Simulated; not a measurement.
# V_O-H (+1) in a 72-atom cell of SiO2 (P3_121)

How does the lattice of SiO2 (P3_121) respond to V_O-H at charge +1, and which states lie at the filling edge? The model is a cell of 72 host atoms with 1 O taken out and 1 H put in.

Method: plane-wave PAW DFT, r2SCAN; relaxation and single points of a defect supercell at fixed charge in a uniform background.

## 1. Set-up

The cell holds 72 atoms: 24 Si, 47 O and 1 H. Its edges and angles: a = 9.842 Å, b = 9.842 Å, c = 10.833 Å, α = 90.0°, β = 90.0°, γ = 120.0°. It derives from SiO2 (space group P3_121). Nearest the centre at fractional (0.293, 0.428, 0.559): H72 at 0.09 Å, Si10 at 1.61 Å, Si29 at 1.62 Å, O15 at 2.62 Å, O33 at 2.62 Å, O9 at 2.62 Å, O34 at 2.64 Å, O4 at 2.65 Å. The cell carries charge +1.

Coordinates:

```xyz
72
Lattice="9.8422 0.0000 0.0000 -4.9211 8.5236 0.0000 0.0000 0.0000 10.8331" Properties=species:S:1:pos:R:3 pbc="T T T"
Si    1.3066    2.2631    0.0000
Si   -1.1539    1.9987    3.6110
Si    2.3079    0.0000    1.8055
O     0.3072    1.7610    4.2497
O     0.7818    3.6474    0.6387
O    -1.0891    3.1152    2.4442
O     1.3715    1.1466    1.1668
O     3.2424    0.6144    2.9723
O     2.7678    2.5008    4.7778
Si    1.3066    2.2631    5.4165
Si   -1.1539    1.9987    9.0276
Si    2.3079    0.0000    7.2220
O     0.3072    1.7610    9.6663
O    -1.0891    3.1152    7.8608
O     1.3715    1.1466    6.5833
O     3.2424    0.6144    8.3889
O     2.7678    2.5008   10.1944
Si   -1.1539    6.5249    0.0000
Si   -3.6145    6.2605    3.6110
Si   -0.1527    4.2618    1.8055
O    -2.1533    6.0228    4.2497
O    -1.6787    7.9092    0.6387
O    -3.5496    7.3770    2.4442
O    -1.0891    5.4084    1.1668
O     0.7818    4.8762    2.9723
O     0.3072    6.7626    4.7778
Si   -1.1539    6.5249    5.4165
Si   -3.6145    6.2605    9.0276
Si   -0.1527    4.2618    7.2220
O    -2.1533    6.0228    9.6663
O    -1.6787    7.9092    6.0552
O    -3.5496    7.3770    7.8608
O    -1.0891    5.4084    6.5833
O     0.7818    4.8762    8.3889
O     0.3072    6.7626   10.1944
Si    6.2277    2.2631    0.0000
Si    3.7672    1.9987    3.6110
Si    7.2290    0.0000    1.8055
O     5.2283    1.7610    4.2497
O     5.7029    3.6474    0.6387
O     3.8320    3.1152    2.4442
O     6.2926    1.1466    1.1668
O     8.1635    0.6144    2.9723
O     7.6889    2.5008    4.7778
Si    6.2277    2.2631    5.4165
Si    3.7672    1.9987    9.0276
Si    7.2290    0.0000    7.2220
O     5.2283    1.7610    9.6663
O     5.7029    3.6474    6.0552
O     3.8320    3.1152    7.8608
O     6.2926    1.1466    6.5833
O     8.1635    0.6144    8.3889
O     7.6889    2.5008   10.1944
Si    3.7672    6.5249    0.0000
Si    1.3066    6.2605    3.6110
Si    4.7684    4.2618    1.8055
O     2.7678    6.0228    4.2497
O     3.2424    7.9092    0.6387
O     1.3715    7.3770    2.4442
O     3.8320    5.4084    1.1668
O     5.7029    4.8762    2.9723
O     5.2283    6.7626    4.7778
Si    3.7672    6.5249    5.4165
Si    1.3066    6.2605    9.0276
Si    4.7684    4.2618    7.2220
O     2.7678    6.0228    9.6663
O     3.2424    7.9092    6.0552
O     1.3715    7.3770    7.8608
O     3.8320    5.4084    6.5833
O     5.7029    4.8762    8.3889
O     5.2283    6.7626   10.1944
H     0.7522    3.7229    6.0918
```

Known beforehand: the electronic dielectric constant, (2.49, 2.49, 2.52), and the static one, (4.64, 4.64, 4.86), computed on the host (DFPT, PBEsol, on the r2SCAN cell), and a cell off the functional's own equilibrium shifts the ionic part.

The cell's shortest repeat is 9.8 Å.

## 2. Relaxing the atoms, r2SCAN

Each atom starts 0.05 Å or so off its site in a random direction. Forces are taken at one point at (¼, ¼, ¼). The cell holds 1 electron fewer than the neutral one, with a uniform background that keeps it neutral on the whole.

Input file qp1.relax/input.yaml:

```yaml
crystal:
  lattice:
    - [4.92110207, 0.0, 0.0]
    - [-2.46055103, 4.2617994, 0.0]
    - [0.0, 0.0, 5.41653476]
  atoms:
    - { symbol: Si, position: [0.53102872, 0.53102872, 0.0] }
    - { symbol: Si, position: [0.0, 0.46897128, 0.66666667] }
    - { symbol: Si, position: [0.46897128, 0.0, 0.33333333] }
    - { symbol: O, position: [0.26903805, 0.413213, 0.78458424] }
    - { symbol: O, position: [0.586787, 0.85582505, 0.11791757] }
    - { symbol: O, position: [0.14417495, 0.73096195, 0.4512509] }
    - { symbol: O, position: [0.413213, 0.26903805, 0.21541576] }
    - { symbol: O, position: [0.73096195, 0.14417495, 0.5487491] }
    - { symbol: O, position: [0.85582505, 0.586787, 0.88208243] }
  supercell: [2, 2, 2]
  defects:
    - { vacancy: 13 }
    - { interstitial: { symbol: H, position: [0.294817, 0.436772, 0.562337] } }
total_charge: 1
basis:
  ecutwfc: 500
  xc_grid: 2
hamiltonian:
  xc: r2scan
  pseudopotentials: { kind: paw, paw: { folder: soft_1 } }
kpoints:
  mp_grid: { grid: [1, 1, 1], shift: [0.25, 0.25, 0.25] }
scf:
  occupations: { method: fixed }
  max_iter: 60
output:
  forces: true
  charged_corrections:
    epsilon: [2.49, 2.49, 2.52]
    static_epsilon: [4.64, 4.64, 4.86]
    defect_position: [0.293394, 0.427913, 0.558959]
relax:
  f_tol: 0.02
  max_steps: 80
  random_displacement: { amplitude: 0.05, seed: 9246 }
checkpoint:
  write: "../qp1.relax.run"
  compress: false
  write_wavefunctions: true
  write_every: 100000
```

Started as:

```console
dft run input.yaml --threads 8 --pin off --max-ram 15073MiB --backend cpu --events-out ev --progress --plain --runs-dir out
```

Numbers of over 12 decimals in the logs are rounded to 6 here.

The log of the run:

```text
[... repeated set-up lines and file paths are left out, and long positions are rounded to six places ...]
Engine: dft, aarch64-unknown-linux-gnu
Pseudopotentials: kind: paw
Pseudopotential: Si, paw, valence charge 4, recommended cutoff 500 eV (meta_gga), soft_1/Si.paw
Pseudopotential: O, paw, valence charge 6, recommended cutoff 500 eV (meta_gga), soft_1/O.paw
Pseudopotential: H, paw, valence charge 1, recommended cutoff 500 eV (meta_gga), soft_1/H.paw
Functional definition: r2SCAN
  parameter k0 = 0.174
  parameter k1 = 0.065
  parameter a1 = 4.9479
  exchange = r2scan_x(k0 = k0, k1 = k1, a1 = a1)
  correlation = r2scan_c
Crystal: 72 atoms, lattice volume = 908.797 Å³
Basis set: ecut = 500 eV, 23025 PW (Γ), exchange–correlation on 144×144×160 points (8 copies of the dense FFT grid, shifted against one another)
Bands: 261, of which v1, the nominal top of the filled ones, is band 189 counted from 1 (188 counted from 0)
Symmetry: 1 space group operations
k-points: 1
Non-local potential: Si, projectors of the file, l = 0: 2, l = 1: 2, l = 2: 1
Non-local potential: O, projectors of the file, l = 0: 2, l = 1: 2, l = 2: 1
Non-local potential: H, projectors of the file, l = 0: 2, l = 1: 1
PAW form: soft (Blöchl's): semilocal exchange-correlation on the pseudo side does not see the compensation charge
PAW frozen core: Si, regenerated for the run's functional (the file was generated under x = pbe(κ = 0.804, μ = 0.219515), c = pbe(β = 0.066725))
PAW frozen core: O, regenerated for the run's functional (the file was generated under x = pbe(κ = 0.804, μ = 0.219515), c = pbe(β = 0.066725))
PAW one-centre angular grid: Si, 302 points (default); XC on 160 Gauss nodes
PAW one-centre angular grid: O, 302 points (default); XC on 160 Gauss nodes
PAW one-centre angular grid: H, 302 points (default); XC on 160 Gauss nodes
Initial density: superposition of atomic densities (chi_scale 0.1, normalization cell, long waves kept (reshape's long-wave potential 0.26 eV rms))
Initial wavefunctions: pseudopotential atomic-orbital guess
Functional: x = r2scan, c = r2scan; τ floored in thin density (d = 2e-4 eV/Å³)
SCF iter   1: F=—  HF=-42200.645120 eV  |F-HF|=—  |Δ(HF+E_count)|=         —  Δρ=1.34e-1  dr2=1.51e2  dr2_τ=1.65e1  ethr=3.10e-3  ⟨swp⟩=6.0  Hψ=857  notcnv=0  defer=68
preconditioner: auto → Resta (q_TF=auto, 2.357 Å⁻¹)  ε∞=2.6  [insulator: Δε(μ)=5.854 eV  Ē_g=19.145 eV  n_scr=212 (ndim 8)  ℏωp=23.9 eV  f_vac=0.003  ε∞_Penn≈2.6]
SCF iter   2: F=—  HF=-42164.756599 eV  |F-HF|=—  |Δ(HF+E_count)|=    3.59e1  Δρ=4.49e-2  dr2=8.91e0  dr2_τ=3.12e0  ethr=3.10e-3  ⟨swp⟩=4.0  Hψ=609  notcnv=0  defer=70
SCF iter   3: F=—  HF=-42167.687298 eV  |F-HF|=—  |Δ(HF+E_count)|=    2.93e0  Δρ=2.23e-2  dr2=2.46e0  dr2_τ=1.74e-1  ethr=2.36e-3  ⟨swp⟩=2.0  Hψ=196  notcnv=0  defer=69
SCF iter   4: F=—  HF=-42168.162814 eV  |F-HF|=—  |Δ(HF+E_count)|=   4.76e-1  Δρ=2.76e-3  dr2=4.79e-2  dr2_τ=7.25e-3  ethr=6.50e-4  ⟨swp⟩=4.0  Hψ=463  notcnv=0  defer=70
SCF iter   5: F=—  HF=-42168.165491 eV  |F-HF|=—  |Δ(HF+E_count)|=   2.68e-3  Δρ=1.12e-3  dr2=7.62e-3  dr2_τ=1.10e-3  ethr=1.27e-5  ⟨swp⟩=4.0  Hψ=387  notcnv=0  defer=70
SCF iter   6: F=—  HF=-42168.169000 eV  |F-HF|=—  |Δ(HF+E_count)|=   3.51e-3  Δρ=3.31e-4  dr2=8.12e-4  dr2_τ=7.39e-5  ethr=2.02e-6  ⟨swp⟩=2.0  Hψ=451  notcnv=0  defer=70
SCF iter   7: F=—  HF=-42168.169580 eV  |F-HF|=—  |Δ(HF+E_count)|=   5.80e-4  Δρ=1.15e-4  dr2=1.04e-4  dr2_τ=8.95e-6  ethr=2.15e-7  ⟨swp⟩=2.0  Hψ=375  notcnv=0  defer=70
SCF iter   8: F=—  HF=-42168.169604 eV  |F-HF|=—  |Δ(HF+E_count)|=   2.41e-5  Δρ=3.49e-5  dr2=1.05e-5  dr2_τ=9.27e-7  ethr=2.76e-8  ⟨swp⟩=2.0  Hψ=378  notcnv=0  defer=70
SCF iter   9: F=-42168.169606 eV  HF=-42168.169606 eV  |F-HF|=2.93e-8  |Δ(HF+E_count)|=   2.43e-6  Δρ=7.45e-6  dr2=4.02e-7  dr2_τ=4.93e-8  ethr=2.65e-9  ⟨swp⟩=4.0  Hψ=785  notcnv=0
SCF 1 converged in 9 iterations: F = -42168.169606 eV  dr2 = 4.02e-7
  greatest PAW one-centre occupation: 0.874 electrons in one spin orbital (limit 2), on the O atom at site 57 (counted from 0), in its partial waves of l = 0
relax step   1: F+E_penalty+E_count = -42168.16960619 eV  Δ(F+E_penalty+E_count) = +0.000e0 eV  max|allowed force component| = 3.865e0 eV/Å  Δτ_max = 0.0000 Å  (9 SCF iters, dr2 threshold 1.00e-5 eV, accepted)
[... the SCF cycles and remarks between the steps are left out from here to the last step ...]
relax step   2: F+E_penalty+E_count = -42170.25823277 eV  Δ(F+E_penalty+E_count) = -2.089e0 eV  max|allowed force component| = 2.388e0 eV/Å  Δτ_max = 0.0819 Å  (6 SCF iters, dr2 threshold 1.00e-4 eV, accepted)
relax step   3: F+E_penalty+E_count = -42171.58483790 eV  Δ(F+E_penalty+E_count) = -1.327e0 eV  max|allowed force component| = 6.298e-1 eV/Å  Δτ_max = 0.2000 Å  (6 SCF iters, dr2 threshold 1.00e-4 eV, accepted)
relax step   4: F+E_penalty+E_count = -42171.67501974 eV  Δ(F+E_penalty+E_count) = -9.018e-2 eV  max|allowed force component| = 4.941e-1 eV/Å  Δτ_max = 0.1327 Å  (6 SCF iters, dr2 threshold 2.76e-5 eV, accepted)
relax step   5: F+E_penalty+E_count = -42171.69407452 eV  Δ(F+E_penalty+E_count) = -1.905e-2 eV  max|allowed force component| = 2.314e-1 eV/Å  Δτ_max = 0.0502 Å  (5 SCF iters, dr2 threshold 1.70e-5 eV, accepted)
relax step   6: F+E_penalty+E_count = -42171.70283482 eV  Δ(F+E_penalty+E_count) = -8.760e-3 eV  max|allowed force component| = 1.097e-1 eV/Å  Δτ_max = 0.0425 Å  (7 SCF iters, dr2 threshold 1.17e-5 eV, accepted)
relax step   7: F+E_penalty+E_count = -42171.70493788 eV  Δ(F+E_penalty+E_count) = -2.103e-3 eV  max|allowed force component| = 1.354e-2 eV/Å  Δτ_max = 0.0098 Å  (6 SCF iters, dr2 threshold 2.64e-6 eV, accepted)
iter 1 solved again at ethr=1.18e-10 eV; its pass at ethr=3.10e-3 eV (dr2=4.48e-7 eV) is discarded
SCF iter   1: F=—  HF=-42171.704938 eV  |F-HF|=—  |Δ(HF+E_count)|=         —  Δρ=7.90e-6  dr2=4.48e-7  dr2_τ=2.23e-8  ethr=1.18e-10  ⟨swp⟩=1.0  Hψ=595  notcnv=0  defer=63
SCF iter   2: F=-42171.704938 eV  HF=-42171.704938 eV  |F-HF|=4.33e-8  |Δ(HF+E_count)|=   9.00e-8  Δρ=3.57e-6  dr2=9.88e-8  dr2_τ=2.86e-9  ethr=2.65e-11  ⟨swp⟩=3.0  Hψ=800  notcnv=0
SCF 8 converged in 2 iterations: F = -42171.704938 eV  dr2 = 9.88e-8
relax step   8: F+E_penalty+E_count = -42171.70493797 eV  Δ(F+E_penalty+E_count) = -8.868e-8 eV  max|allowed force component| = 1.348e-2 eV/Å  Δτ_max = 0.0000 Å  (2 SCF iters, accepted)
NSCF: frozen V_eff on 1 k-points
the band table was solved once a step of the walk had ended and its energy, with any forces and stress, was formed, with the checks that follow a solve (1441 applications of the Hamiltonian). They found nothing against the state; [...]
iter 1 solved again at ethr=2.61e-11 eV; its pass at ethr=3.10e-3 eV (dr2=9.88e-8 eV) is discarded
SCF iter   1: F=—  HF=-42171.704938 eV  |F-HF|=—  |Δ(HF+E_count)|=         —  Δρ=3.57e-6  dr2=9.87e-8  dr2_τ=2.85e-9  ethr=2.61e-11  ⟨swp⟩=1.0  Hψ=728  notcnv=0
SCF iter   2: F=-42171.704938 eV  HF=-42171.704938 eV  |F-HF|=5.82e-9  |Δ(HF+E_count)|=   2.10e-8  Δρ=1.67e-6  dr2=2.54e-8  dr2_τ=6.56e-10  ethr=2.61e-11  ⟨swp⟩=4.0  Hψ=648  notcnv=0
SCF 9 converged in 2 iterations: F = -42171.704938 eV  dr2 = 2.54e-8
NSCF: frozen V_eff on 1 k-points
the band table was solved once a step of the walk had ended and its energy, with any forces and stress, was formed, with the checks that follow a solve (929 applications of the Hamiltonian). They found nothing against the state; [...]
SCF converged after 2 iterations
Free energy (F): -42171.704938 eV
Harris-Foulkes:  -42171.704938 eV  (|F-HF|=5.82e-9)
Internal energy: -42171.704938 eV  (E = F + TS)
E sigma→0 (E₀):  -42171.704938 eV
Fermi energy:    1.969359 eV
--- Per-component energies (eV) ---
  E_band       = -1937.936836
  E_kinetic    = 9225.705359
  E_local      = -23266.139716  (includes V_loc(G=0)·N_el)
  E_nonlocal   = 2936.864006
  E_hartree    = 8562.666928
  E_xc         = -4648.952461
  E_vxc        = -6118.397219  (∫ρ·V_xc dr)
  E_paw        = -20238.255406  (= ΣΔE_a)
  E_vpaw       = -2223.762920  (= ΣTr[D̂ρ^β])
  E_aug_tail   = 0.013334  (compensation charges beyond the density's cutoff)
  E_vtau       = 382.447208  (kinetic-family band-sum trace: ∫τ·v_τ [+ j·A + Jᵃ·Aᵃ] dr)
  E_ewald      = -14740.271354
  E_core_change = -3.335627  (= ΣΔE_core)
  E_smearing   = -0.000000  (= −TS)
  E_closure    = 0.000000  (closes the sum)
  E_deformation_potential = 11.775856  (in the stress; not in F)
  Σ components = -42171.704938   (vs F -42171.704938, Δ=0.00e0)
--- Forces (eV/Å), atoms counted from 1 ---
  atom   1  Si    -0.00006657    -0.00212270     0.00941856
  atom   2  Si    -0.00233984    -0.00348310    -0.00296098
  [... 1 atom left out ...]
  atom   4  O     -0.00079940    -0.00202728     0.00045963
  [... 4 atoms left out ...]
  atom   9  O     -0.00224126     0.00339168     0.00540673
  atom  10  Si    -0.00418465     0.01344585     0.00801245
  [... 3 atoms left out ...]
  atom  14  O      0.00565011     0.00053733     0.00423781
  atom  15  O     -0.00421870    -0.00213738     0.00074325
  [... 9 atoms left out ...]
  atom  25  O     -0.00112019    -0.00429894    -0.00119091
  [... 3 atoms left out ...]
  atom  29  Si     0.00642303    -0.00450046    -0.00372193
  [... 3 atoms left out ...]
  atom  33  O      0.00038190     0.00026672     0.00079318
  atom  34  O     -0.00272726    -0.00116771     0.00063007
  [... 37 atoms left out ...]
  atom  72  H      0.00264521    -0.00657391    -0.00135512
  max |Σ_I F_I| component: 8.24e-4 eV/Å
--- Charged-cell corrections in eV (Makov–Payne, q = +1.000 e, ε = [4.640, 4.640, 4.860]) ---
  F (periodic)     = -42171.704938  (uncorrected; the corrections below are reported, never added to it)
  E_corr1          = +0.447975  (monopole, q²α_M/2ε̄L, of the cell on which ε is isotropic)
  F Makov-Payne    = -42171.256963  (F + E_corr1; no measured alignment; for a localised charge, not one spread in a band: unchecked)
  no potential alignment in this run, which stands beside a crystal: run the host's input off dft write-host-input, and read the two finished runs by dft place-levels (neither reads a slab, a wire or a sheet, whose cell leaves a vacuum)
--- Band table (eV) ---
  k-point 0: bands = ["-18.3644", "-18.2520", "-18.0878", "-18.0532", [... 253 left out ...] "14.7901", "14.8520", "14.8990", "14.9520"]
--- Relaxed structure (8 steps of the walk, 8 accepted, 0 SCFs on fresh bases) ---
  F+E_penalty+E_count = -42171.70493797 eV   max|allowed force component| = 1.348e-2 eV/Å
  atoms:
    - { symbol: Si, position: [0.265663, 0.265217, 0.001737] }
    - { symbol: Si, position: [-0.005200, 0.239230, 0.333003] }
    [... 1 atom left out ...]
    - { symbol: O, position: [0.130823, 0.217739, 0.400504] }
    [... 4 atoms left out ...]
    - { symbol: O, position: [0.427365, 0.300274, 0.439386] }
    - { symbol: Si, position: [0.262310, 0.253072, 0.499191] }
    [... 3 atoms left out ...]
    - { symbol: O, position: [0.073197, 0.354818, 0.720910] }
    - { symbol: O, position: [0.208991, 0.131148, 0.609531] }
    [... 9 atoms left out ...]
    - { symbol: O, position: [0.365032, 0.572679, 0.275880] }
    [... 3 atoms left out ...]
    - { symbol: Si, position: [0.232266, 0.498254, 0.673738] }
    [... 3 atoms left out ...]
    - { symbol: O, position: [0.211634, 0.618460, 0.591187] }
    - { symbol: O, position: [0.370956, 0.568823, 0.771165] }
    [... 37 atoms left out ...]
    - { symbol: H, position: [0.292491, 0.412390, 0.570358] }
```

Elapsed: 67 s, on 8 threads of Arm Neoverse V2, shared host; peak memory 2.2 GiB; 8.3 min of CPU time.

The steps of the relaxation:

| step | energy less that of the first step (eV) | largest force component (eV/Å) |
| --- | --- | --- |
| 1 | 0.0000 | 3.8651 |
| 2 | -2.0886 | 2.3883 |
| 3 | -3.4152 | 0.6298 |
| 4 | -3.5054 | 0.4941 |
| 5 | -3.5245 | 0.2314 |
| 6 | -3.5332 | 0.1097 |
| 7 | -3.5353 | 0.0135 |
| 8 | -3.5353 | 0.0135 |

The atoms that moved most (Å, from the sites as typed, ahead of the random displacement, the mean shift of all atoms taken out):

| atom | dx | dy | dz | length |
| --- | --- | --- | --- | --- |
| O33 | 0.128 | -0.132 | -0.179 | 0.257 |
| H72 | 0.097 | -0.203 | 0.086 | 0.241 |
| O4 | -0.092 | 0.099 | 0.089 | 0.162 |
| O14 | 0.063 | -0.086 | -0.052 | 0.119 |
| O31 | 0.024 | -0.082 | 0.073 | 0.113 |
| Si10 | 0.029 | -0.101 | -0.009 | 0.106 |
| O44 | -0.073 | 0.052 | -0.019 | 0.092 |
| Si2 | -0.075 | 0.045 | -0.004 | 0.088 |

The largest force component ends at 0.0135 eV/Å, within the tolerance of 0.02 eV/Å. The energy fell by 3.54 eV, counted from the randomly displaced start.

Neighbours of the ideal centre at the end:

| atom | distance (Å) |
| --- | --- |
| H72 | 0.193 |
| Si29 | 1.674 |
| Si10 | 1.717 |
| O33 | 2.407 |
| O4 | 2.545 |
| O9 | 2.579 |
| O34 | 2.595 |
| O14 | 2.595 |

Neighbours of the added atoms: H72: Si10 1.64, Si29 1.68, O15 2.50 Å.

[end of part 1 of 2]

[Logs are printed without paths, hosts, clocks, repeated set-up lines and the standing remarks that a program may print on its own settings, such as how far it seeks lower states.]

[Hosts, paths, dates, database ids (printed as entryN), source tags and the programs' standing remarks are cut or masked in the printed files.]

[A defect's name tells the site on which it was built; relaxed atoms can leave that site.]

[For some hosts the program warned that the k-mesh of the response run may be too coarse for force constants and the static dielectric constant; such warnings are not shown here.]
